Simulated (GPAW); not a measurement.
# P K-edge XANES of KPF6 (R-3)

Aim: the near-edge shape at the P K edge of KPF6 (R-3), and what the core hole does to it.

Program: GPAW 26.7.0. Level of theory: X-ray absorption from dipole matrix elements to empty bands, plane-wave PAW LDA. Results are calculated unless marked as measured.

**1. Starting point**

It takes space group R-3 (No. 148, trigonal). Conventional cell: a = 7.119 Å, b = 7.119 Å, c = 6.983 Å, α = 90.00°, β = 90.00°, γ = 120.00°. Nearest to K lie 12 F at 2.82 to 2.87 Å. Nearest to P lie 6 F at 1.62 Å. Nearest to F lie 1 P at 1.62 Å and 2 K at 2.82 to 2.87 Å. Farther neighbours and most contacts between anions are not listed.

Coordinates:

```xyz
8
Lattice="3.5593 2.0549 2.3276 -3.5593 2.0549 2.3276 0.0000 -4.1099 2.3276" Properties=species:S:1:pos:R:3 pbc="T T T"
K     0.0000    0.0000    3.4914
P     0.0000    0.0000    0.0000
F     2.5081    1.2616    3.2690
F     2.3466   -1.5413    3.7138
F     0.1615    2.8029    3.7138
F    -2.5081   -1.2616    3.7138
F    -0.1615   -2.8029    3.2690
F    -2.3466    1.5413    3.2690
```

**2. The field without a hole**

The ground state comes first: it tells whether the system has a gap, which decides how the excited electron is treated.

The input, scf.py:

```python
import numpy as np
from ase import Atoms
from ase.parallel import parprint, paropen
from gpaw import GPAW, PW, FermiDirac, Mixer, MixerDif, setup_paths
from gpaw.test import gen
setup_paths.insert(0, '.')
gen('P', name='nch1s', xcname='LDA', corehole=(1, 0, 0), write_xml=True)
from gpaw.mpi import world
world.barrier()

atoms = Atoms('KPF6',
    cell=[[3.55926063, 2.05494008, 2.32759476],
     [-3.55926063, 2.05494008, 2.32759476],
     [0, -4.10988016, 2.32759476]],
    scaled_positions=[[0.5, 0.5, 0.5],
     [0, 0, 0],
     [0.92280948, 0.21812741, 0.26350852],
     [0.73649148, 0.07719052, 0.78187259],
     [0.78187259, 0.73649148, 0.07719052],
     [0.07719052, 0.78187259, 0.73649148],
     [0.21812741, 0.26350852, 0.92280948],
     [0.26350852, 0.92280948, 0.21812741]],
    pbc=True)
atoms.calc = calc = GPAW(legacy_gpaw=True, mode=PW(500), xc='LDA', setups={1: 'nch1s'},
    kpts={'size': (6, 6, 6), 'gamma': True}, occupations=FermiDirac(0.05),
    charge=0, mixer=Mixer(0.1, 5, 50), maxiter=150,
    convergence={'density': 0.0001}, txt='scf.txt')
energy = atoms.get_potential_energy() + calc.get_reference_energy()
ef = calc.get_fermi_level()
out = dict(energy=energy, fermi=ef, forces=atoms.get_forces().tolist())
parprint(f'all-electron energy {energy:.4f} eV, Fermi level {ef:.4f} eV')
ev = np.array([[calc.get_eigenvalues(k, s) for k in range(len(calc.get_ibz_k_points()))] for s in range(calc.get_number_of_spins())])
out['homo'], out['lumo'], out['counts'] = ev[ev < ef].max(), ev[ev > ef].min(), sorted(set((ev < ef).sum((0, 2)).tolist()))
out['filled'] = (ev[:, 0] < ef).sum(1).tolist()
import json
with paropen('out.json', 'w') as f:
    json.dump(out, f)
```

Started as:

```sh
OMP_NUM_THREADS=1 mpirun -n 4 gpaw python scf.py
```

Numbers of over 12 decimals in the logs are rounded to 6 here.

Log:

```text
Input parameters:
  convergence: {density: 0.0001}
  kpts: {gamma: True,
         size: (6, 6, 6)}
  maxiter: 150
  mixer: {backend: pulay,
          beta: 0.1,
          method: separate,
          nmaxold: 5,
          weight: 50}
  mode: {ecut: 500.0,
         name: pw}
  occupations: {fixmagmom: False,
                name: fermi-dirac,
                width: 0.05}
  setups: {1: nch1s}

Initialize ...

[... PAW data sets ...]

Reference energy: -41807.028549  # eV

Spin-paired calculation

[... convergence settings ...]
Symmetries present (total): 2
  [... symmetry matrices ...]

216 k-points: 6 x 6 x 6 Monkhorst-Pack grid + [1/12,1/12,1/12]
112 k-points in the irreducible part of the Brillouin zone
       k-points in crystal coordinates                weights
   0:     0.00000000    0.00000000    0.00000000          1/216
   1:     0.00000000    0.00000000    0.16666667          2/216
   2:     0.00000000    0.00000000    0.33333333          2/216
   3:     0.00000000    0.00000000    0.50000000          1/216
   4:     0.00000000    0.16666667   -0.33333333          2/216
   5:     0.00000000    0.16666667   -0.16666667          2/216
   6:     0.00000000    0.16666667    0.00000000          2/216
   7:     0.00000000    0.16666667    0.16666667          2/216
   8:     0.00000000    0.16666667    0.33333333          2/216
   9:     0.00000000    0.16666667    0.50000000          2/216
          ...
 111:     0.50000000    0.50000000    0.50000000          1/216

Wave functions: Plane wave expansion
  Cutoff energy: 500.000 eV
  Number of coefficients (min, max): 2567, 2619
  Pulay-stress correction: 0.000000 eV/Ang^3 (de/decut=0.000000)
  Using FFTW library
  Wavefunction extrapolation:
    Improved wavefunction reuse through dual PAW basis

Occupation numbers: Fermi-Dirac:
  width: 0.0500  # eV

Eigensolver
   Davidson(niter=2)

Densities:
  Coarse grid: 25*25*25 grid
  Fine grid: 50*50*50 grid
  Total Charge: 0.000000

Density mixing:
  Method: separate
  Backend: pulay
  Linear mixing parameter: 0.1
  old densities: 5
  Width of damping distribution: 1.1
  Damping of long wavelength oscillations: 50

[... Hamiltonian set-up ...]
Number of atoms: 8
Number of atomic orbitals: 33
Number of bands in calculation: 33
Number of valence electrons: 56
Bands to converge: occupied

... initialized

Initializing position-dependent things.

Density initialized from atomic densities
Creating initial wave functions:
  33 bands from LCAO basis set

                 F
          F           F
        F      K    F

             F

               P

Atomic positions and initial magnetic moments

Positions:
   0 K      0.000000    0.000000    3.491392    ( 0.0000,  0.0000,  0.0000)
   1 P      0.000000    0.000000    0.000000    ( 0.0000,  0.0000,  0.0000)
   2 F      2.508147    1.261569    3.268980    ( 0.0000,  0.0000,  0.0000)
   3 F      2.346624   -1.541335    3.713805    ( 0.0000,  0.0000,  0.0000)
   4 F      0.161523    2.802903    3.713805    ( 0.0000,  0.0000,  0.0000)
   5 F     -2.508147   -1.261569    3.713805    ( 0.0000,  0.0000,  0.0000)
   6 F     -0.161523   -2.802903    3.268980    ( 0.0000,  0.0000,  0.0000)
   7 F     -2.346624    1.541335    3.268980    ( 0.0000,  0.0000,  0.0000)

Unit cell:
           periodic     x           y           z      points  spacing
  1. axis:    yes    3.559261    2.054940    2.327595    25     0.1849
  2. axis:    yes   -3.559261    2.054940    2.327595    25     0.1849
  3. axis:    yes    0.000000   -4.109880    2.327595    25     0.1849

  Lengths:   4.723221   4.723221   4.723221
  Angles:   97.800536  97.800536  97.800536

Effective grid spacing dv^(1/3) = 0.1870

iter:   1   -45.479083
iter:   2   -44.379705   -1.35  -1.17
iter:   3   -43.137387   -0.71  -1.27
iter:   4   -43.389684   -1.36  -1.59
iter:   5   -43.126099   -1.40  -1.77
iter:   6   -43.127826   -3.95  -2.81
iter:   7   -43.131233c  -3.47  -2.82
iter:   8   -43.126707c  -2.93  -2.63
iter:   9   -43.126592c  -5.19  -3.23
iter:  10   -43.126359c  -4.20  -3.27
iter:  11   -43.126327c  -5.42  -3.59
iter:  12   -43.126304c  -5.73  -3.79
iter:  13   -43.126303c  -6.17  -4.15c
iter:  14   -43.126304c  -6.54  -4.26c
iter:  15   -43.126302c  -6.93  -4.40c
iter:  16   -43.126302c  -7.51c -5.03c

Converged after 16 iterations.

Dipole moment: (0.000000, 0.000000, -0.000000) |e|*Ang

Energy contributions relative to reference atoms: (reference = -41807.028549)

Kinetic:        +35.357939
Potential:      -30.060278
External:        +0.000000
XC:             -49.033248
Entropy (-ST):   -0.000000
Local:           +0.609285
SIC:             +0.000000
--------------------------
Free energy:    -43.126302
Extrapolated:   -43.126302

Showing only first 2 kpts
 Kpt  Band  Eigenvalues  Occupancy
  0    26     -1.29090    2.00000
  0    27     -0.77764    2.00000
  0    28      6.49739    0.00000
  0    29     10.17735    0.00000

  1    26     -1.22997    2.00000
  1    27     -0.81399    2.00000
  1    28      6.80981    0.00000
  1    29     10.17028    0.00000

Fermi level: 2.04767

Gap: 7.275 eV
Transition (v -> c):
  (s=0, k=0, n=27, [0.00, 0.00, 0.00]) -> (s=0, k=0, n=28, [0.00, 0.00, 0.00])
No difference between direct/indirect transitions

Forces in eV/Ang:
  0 K     0.00000    0.00000    0.00000
  1 P     0.00000    0.00000    0.00000
  2 F    -0.13852   -0.10128    0.14218
  3 F    -0.15711    0.06943   -0.14255
  4 F     0.01830   -0.17066   -0.14210
  5 F     0.13852    0.10128   -0.14218
  6 F    -0.01830    0.17066    0.14210
  7 F     0.15711   -0.06943    0.14255
Scalar-relativistic atomic LDA calculation for P (Phosphorus, Z=15)
Core hole in 1s state (1s occupation: 2.0)
450 radial gridpoints.
|------------------------------------------------|
|------------------------------------------------|
[... the atom generator's iteration count ...]

Energy contributions:
-------------------------
Kinetic:     +341.479749
XC:           -21.839194
Potential:   -660.402537
-------------------------
Total:       -340.761981

state      eigenvalue         ekin         rmax
-----------------------------------------------
1s^2.0 :   -76.281580   106.327718        0.068
2s^2.0 :    -6.362337    15.621703        0.420
2p^6.0 :    -4.575935    14.804944        0.354
3s^2.0 :    -0.515028     2.181743        1.565
3p^3.0 :    -0.205646     1.462587        1.827
-----------------------------------------------
(units: Bohr and Hartree)

Generating PAW setup
Kinetic energy of the core from tauc = 333.550059
Cutoffs:
rc(s)=1.800
rc(p)=1.800
rc(d)=1.800
rc(vbar)=1.620
rc(comp)=1.800
rc(nct)=1.800

Kinetic energy of the core states: 332.728503
Charge: 0.0
Core electrons: 10.0
Valence electrons: 5.0
Pseudo-core charge: 0.181656
Shape function alpha=3.086
Pseudo-electron charge 5.454854
state    eigenvalue         norm
--------------------------------
3s(2) :    -0.515028     1.126397
*s    :     0.484972
3p(3) :    -0.205646     1.006802
*p    :     0.794354
*d    :     0.000000
--------------------------------

Diagonalizing with gridspacing h=0.050

state   all-electron     PAW
-------------------------------
3s:      -0.515028    -0.515337
3p:      -0.205646    -0.205904
*d:                    0.038554
*f:                    0.072541
-------------------------------
all-electron energy -41850.1549 eV, Fermi level 2.0477 eV
```

Wall time 41 s (4 MPI ranks of Arm Neoverse V2, shared host); peak memory 0.26 GiB.

The mesh shows a gap of 7.28 eV, so the hole is first treated in a charged cell, without the excited electron.

**3. Spectrum without a core hole, P atom 2**

This cheap baseline ignores the attraction of the hole: it shows the absorber's empty states as they are in the ground state. The data set with a hole of occupation 0 only carries the core orbital.

The absorber has 6 F at 1.62 Å (octahedral, site symmetry -3).

The input, xas.py:

```python
import numpy as np
from ase import Atoms
from ase.parallel import parprint, paropen
from gpaw import GPAW, PW, FermiDirac, Mixer, MixerDif, setup_paths
from gpaw.test import gen
setup_paths.insert(0, '.')
gen('P', name='nch1s', xcname='LDA', corehole=(1, 0, 0), write_xml=True)
from gpaw.mpi import world
world.barrier()

atoms = Atoms('KPF6',
    cell=[[3.55926063, 2.05494008, 2.32759476],
     [-3.55926063, 2.05494008, 2.32759476],
     [0, -4.10988016, 2.32759476]],
    scaled_positions=[[0.5, 0.5, 0.5],
     [0, 0, 0],
     [0.92280948, 0.21812741, 0.26350852],
     [0.73649148, 0.07719052, 0.78187259],
     [0.78187259, 0.73649148, 0.07719052],
     [0.07719052, 0.78187259, 0.73649148],
     [0.21812741, 0.26350852, 0.92280948],
     [0.26350852, 0.92280948, 0.21812741]],
    pbc=True)
atoms.calc = calc = GPAW(legacy_gpaw=True, mode=PW(500), xc='LDA', setups={1: 'nch1s'},
    kpts={'size': (6, 6, 6), 'gamma': True}, occupations=FermiDirac(0.02),
    charge=0, mixer=Mixer(0.1, 5, 50), maxiter=150,
    convergence={'density': 0.0001}, txt='scf.txt')
energy = atoms.get_potential_energy() + calc.get_reference_energy()
ef = calc.get_fermi_level()
out = dict(energy=energy, fermi=ef, forces=atoms.get_forces().tolist())
parprint(f'all-electron energy {energy:.4f} eV, Fermi level {ef:.4f} eV')
ev = np.array([[calc.get_eigenvalues(k, s) for k in range(len(calc.get_ibz_k_points()))] for s in range(calc.get_number_of_spins())])
out['homo'], out['lumo'], out['counts'] = ev[ev < ef].max(), ev[ev > ef].min(), sorted(set((ev < ef).sum((0, 2)).tolist()))
out['filled'] = (ev[:, 0] < ef).sum(1).tolist()

from ase.units import Ha
from gpaw.xas import dipole_matrix_elements
nb = int(calc.get_number_of_electrons() / 2) + 64
top, nb = nb, nb + 8 + nb // 12
nscf = calc.fixed_density(kpts={'size': (4, 4, 4), 'gamma': True}, nbands=nb,
    convergence={'bands': top, 'eigenstates': 1e-5}, maxiter=60, txt='nscf.txt')
cell = atoms.cell.array
ops = [cell.T @ U.T @ np.linalg.inv(cell.T) for U in nscf.wfs.kd.symmetry.op_scc]
filled = [28]  # bands filled in the ground state, by spin
E = np.arange(-25, 34, 0.1)
fwhm = np.interp(E, [4, 25], [0.9, 3.5])
Y, X, zero, highest = 0, 0, 1e9, 1e9
for spin in range(nscf.get_number_of_spins()):
    wfs = nscf.wfs
    A = dipole_matrix_elements(wfs.setups[1])
    eps = np.zeros((wfs.kd.nibzkpts, nb))
    d = np.zeros((3, A.shape[1], wfs.kd.nibzkpts, nb), complex)
    for kpt in wfs.kpt_u:
        if kpt.s == spin and 1 in kpt.P_ani:
            eps[kpt.k] = kpt.eps_n * Ha
            d[:, :, kpt.k] = (kpt.weight * wfs.nspins / 2) ** 0.5 * np.inner(A, kpt.P_ani[1])
    world.sum(eps)
    world.sum(d)
    T = np.einsum('amkn,bmkn->abkn', d, d.conj()).real
    T = sum(np.einsum('ai,ijkn,bj->abkn', R, T, R) for R in ops) / len(ops)
    empty = np.ones_like(eps, bool) & (np.arange(nb) >= filled[spin])
    zero, highest = min(zero, eps[empty].min()), min(highest, eps[:, top - 1].min())
    lines = [(eps, T, empty)] if spin == 0 else lines + [(eps, T, empty)]
for eps, T, empty in lines:
    f = np.einsum('aakn->akn', T).reshape(3, -1)
    x = eps.ravel() - zero
    w = np.interp(x, E, fwhm) / 2.35482
    g = np.exp(-0.5 * ((E[:, None] - x) / w) ** 2) / (w * (2 * np.pi) ** 0.5)
    Y = Y + (f * empty.ravel()) @ g.T
    X = X + (f * ~empty.ravel()) @ g.T
out.update(E=E.round(2).tolist(), xas=Y.tolist(), xes=X.tolist(), zero=zero, valid=highest - zero, nk=len(eps), nb=nb)
for i in range(0, len(E), 10):
    parprint(f'{E[i]:7.2f}', *(f'{v:10.3e}' for v in Y[:, i]))
import json
with paropen('out.json', 'w') as f:
    json.dump(out, f)
```

Started as:

```sh
OMP_NUM_THREADS=1 mpirun -n 4 gpaw python xas.py
```

Log:

```text
Input parameters:
  convergence: {density: 0.0001}
  kpts: {gamma: True,
         size: (6, 6, 6)}
  maxiter: 150
  mixer: {backend: pulay,
          beta: 0.1,
          method: separate,
          nmaxold: 5,
          weight: 50}
  mode: {ecut: 500.0,
         name: pw}
  occupations: {fixmagmom: False,
                name: fermi-dirac,
                width: 0.02}
  setups: {1: nch1s}

Initialize ...

[...]
*p    :     0.794354
*d    :     0.000000
--------------------------------

Diagonalizing with gridspacing h=0.050

state   all-electron     PAW
-------------------------------
3s:      -0.515028    -0.515337
3p:      -0.205646    -0.205904
*d:                    0.038554
*f:                    0.072541
-------------------------------
all-electron energy -41850.1549 eV, Fermi level 2.0477 eV
[...]
32.00  3.268e-06  3.268e-06  3.174e-06
  33.00  3.257e-06  3.257e-06  2.782e-06
[key lines of the parts left out:]
Converged after 16 iterations.
Dipole moment: (0.000000, 0.000000, -0.000000) |e|*Ang
Free energy:    -43.126302
Fermi level: 2.04767
```

Run time: 78 s. Hardware: 4 MPI ranks; peak memory 0.35 GiB.

The P K spectrum, P atom 2, no core hole (energy from the lowest empty level; intensity scaled to a mean of 1 over the first 20 eV; polarised curves are means over the symmetry-equivalent atoms):

```csv
E (eV),isotropic,ε ⊥ c,ε ∥ c
-2.0,0.00,0.00,0.00
-1.0,0.00,0.00,0.00
0.0,0.00,0.00,0.00
1.0,0.01,0.01,0.01
2.0,0.02,0.02,0.02
3.0,0.23,0.25,0.20
4.0,0.91,1.01,0.72
5.0,1.04,0.79,1.54
6.0,1.79,1.90,1.57
7.0,6.94,7.32,6.19
8.0,4.46,4.29,4.81
9.0,0.91,0.79,1.14
10.0,0.43,0.40,0.49
11.0,0.24,0.25,0.20
12.0,0.23,0.24,0.20
13.0,0.33,0.28,0.43
14.0,0.43,0.35,0.59
15.0,0.41,0.41,0.42
16.0,0.35,0.40,0.26
17.0,0.31,0.32,0.29
18.0,0.30,0.27,0.36
19.0,0.36,0.33,0.40
20.0,0.43,0.44,0.41
21.0,0.46,0.50,0.40
22.0,0.43,0.47,0.36
23.0,0.37,0.39,0.31
24.0,0.31,0.32,0.29
25.0,0.29,0.29,0.29
26.0,0.30,0.31,0.29
27.0,0.33,0.34,0.32
28.0,0.37,0.36,0.38
29.0,0.41,0.38,0.46
30.0,0.44,0.40,0.51
31.0,0.45,0.43,0.50
32.0,0.45,0.45,0.44
```

Main maxima below 24 eV (height): 4.6 eV (1.18), 7.3 eV (7.37) and 21.0 eV (0.46). A K edge sees empty p states on the absorber.

The same matrix elements for filled bands give the P K emission of P atom 2 (ground-state approximation; energy from the lowest empty level, largest value 1):

```csv
E (eV),emission
-24.00,0.00
-23.25,0.00
-22.50,0.00
-21.75,0.00
-21.00,0.00
-20.25,0.00
-19.50,0.00
-18.75,0.00
-18.00,0.00
-17.25,0.00
-16.50,0.00
-15.75,0.00
-15.00,0.00
-14.25,0.00
-13.50,0.17
-12.75,0.99
-12.00,0.17
-11.25,0.00
-10.50,0.00
-9.75,0.00
-9.00,0.02
-8.25,0.02
-7.50,0.00
-6.75,0.00
-6.00,0.00
-5.25,0.00
-4.50,0.00
-3.75,0.00
-3.00,0.00
-2.25,0.00
-1.50,0.00
-0.75,0.00
0.00,0.00
0.75,0.00
1.50,0.00
2.25,0.00
3.00,0.00
```

Emission maxima: -12.8 eV (1.00).

**4. Reference energy of the supercell**

The photon energy needs a difference of total energies, so the cell and mesh of the coming hole run are first run without a hole.

The input, scf.py:

```python
import numpy as np
from ase import Atoms
from ase.parallel import parprint, paropen
from gpaw import GPAW, PW, FermiDirac, Mixer, MixerDif, setup_paths
from gpaw.test import gen
setup_paths.insert(0, '.')
gen('P', name='nch1s', xcname='LDA', corehole=(1, 0, 0), write_xml=True)
from gpaw.mpi import world
world.barrier()

atoms = Atoms('K3P3F18',
    cell=[[0, 0, 6.98278427],
     [7.11852126, 0, 0],
     [-3.55926063, 6.16482025, 0]],
    scaled_positions=[[0.5, 0, 0],
     [0.83333333, 0.66666667, 0.33333333],
     [0.16666667, 0.33333333, 0.66666667],
     [0, 0, 0],
     [0.33333333, 0.66666667, 0.33333333],
     [0.66666667, 0.33333333, 0.66666667],
     [0.46814847, 0.45466101, 0.20463995],
     [0.8014818, 0.12132768, 0.53797328],
     [0.13481514, 0.78799434, 0.87130662],
     [0.53185153, 0.20463995, 0.74997894],
     [0.86518486, 0.87130662, 0.08331227],
     [0.1985182, 0.53797328, 0.41664561],
     [0.53185153, 0.25002106, 0.45466101],
     [0.86518486, 0.91668773, 0.78799434],
     [0.1985182, 0.58335439, 0.12132768],
     [0.53185153, 0.54533899, 0.79536005],
     [0.86518486, 0.21200566, 0.12869338],
     [0.1985182, 0.87867232, 0.46202672],
     [0.46814847, 0.74997894, 0.54533899],
     [0.8014818, 0.41664561, 0.87867232],
     [0.13481514, 0.08331227, 0.21200566],
     [0.46814847, 0.79536005, 0.25002106],
     [0.8014818, 0.46202672, 0.58335439],
     [0.13481514, 0.12869338, 0.91668773]],
    pbc=True)
atoms.calc = calc = GPAW(legacy_gpaw=True, mode=PW(500), xc='LDA', setups={3: 'nch1s'},
    kpts={'size': (2, 2, 2), 'gamma': True}, occupations=FermiDirac(0.02),
    charge=0, mixer=Mixer(0.1, 5, 50), maxiter=150,
    convergence={'density': 0.0001}, txt='scf.txt')
energy = atoms.get_potential_energy() + calc.get_reference_energy()
ef = calc.get_fermi_level()
out = dict(energy=energy, fermi=ef, forces=atoms.get_forces().tolist())
parprint(f'all-electron energy {energy:.4f} eV, Fermi level {ef:.4f} eV')
ev = np.array([[calc.get_eigenvalues(k, s) for k in range(len(calc.get_ibz_k_points()))] for s in range(calc.get_number_of_spins())])
out['homo'], out['lumo'], out['counts'] = ev[ev < ef].max(), ev[ev > ef].min(), sorted(set((ev < ef).sum((0, 2)).tolist()))
out['filled'] = (ev[:, 0] < ef).sum(1).tolist()
import json
with paropen('out.json', 'w') as f:
    json.dump(out, f)
```

Started as:

```sh
OMP_NUM_THREADS=1 mpirun -n 4 gpaw python scf.py
```

Log:

```text
Input parameters:
  convergence: {density: 0.0001}
  kpts: {gamma: True,
         size: (2, 2, 2)}
  maxiter: 150
  mixer: {backend: pulay,
          beta: 0.1,
          method: separate,
          nmaxold: 5,
          weight: 50}
  mode: {ecut: 500.0,
         name: pw}
  occupations: {fixmagmom: False,
                name: fermi-dirac,
                width: 0.02}
  setups: {3: nch1s}

Initialize ...

[...]
3s(2) :    -0.515028     1.126397
*s    :     0.484972
3p(3) :    -0.205646     1.006802
*p    :     0.794354
*d    :     0.000000
--------------------------------

Diagonalizing with gridspacing h=0.050

state   all-electron     PAW
-------------------------------
3s:      -0.515028    -0.515337
3p:      -0.205646    -0.205904
*d:                    0.038554
*f:                    0.072541
-------------------------------
all-electron energy -125550.4543 eV, Fermi level 2.0476 eV
[key lines of the parts left out:]
Converged after 17 iterations.
Dipole moment: (0.000000, 0.000000, -0.000000) |e|*Ang
Free energy:   -129.368623
Fermi level: 2.04761
```

It took 58 s on 4 MPI ranks; peak memory 0.39 GiB; 3.9 min of CPU time.

Reference energy: -125550.454 eV with the cores included.

(Continued in part 2 of 3.)

[Banner, clock and machine lines of the logs are left out without a mark of their own.]

[Logs are printed without paths, hosts, clocks, repeated set-up lines and the standing remarks that a program may print on its own settings, such as how far it seeks lower states.]

[Hosts, paths, dates, database ids (printed as entryN), source tags and the programs' standing remarks are cut or masked in the printed files.]

[Lists of maxima count a maximum above −3 eV only where it reaches 4 % of the highest in the window and stands out from its surroundings by 2 % of it (1.5 % where it reaches 55 %); shoulders and weaker maxima are passed over, and of the rest the first, up to two pre-edge ones and the few strongest are named.]
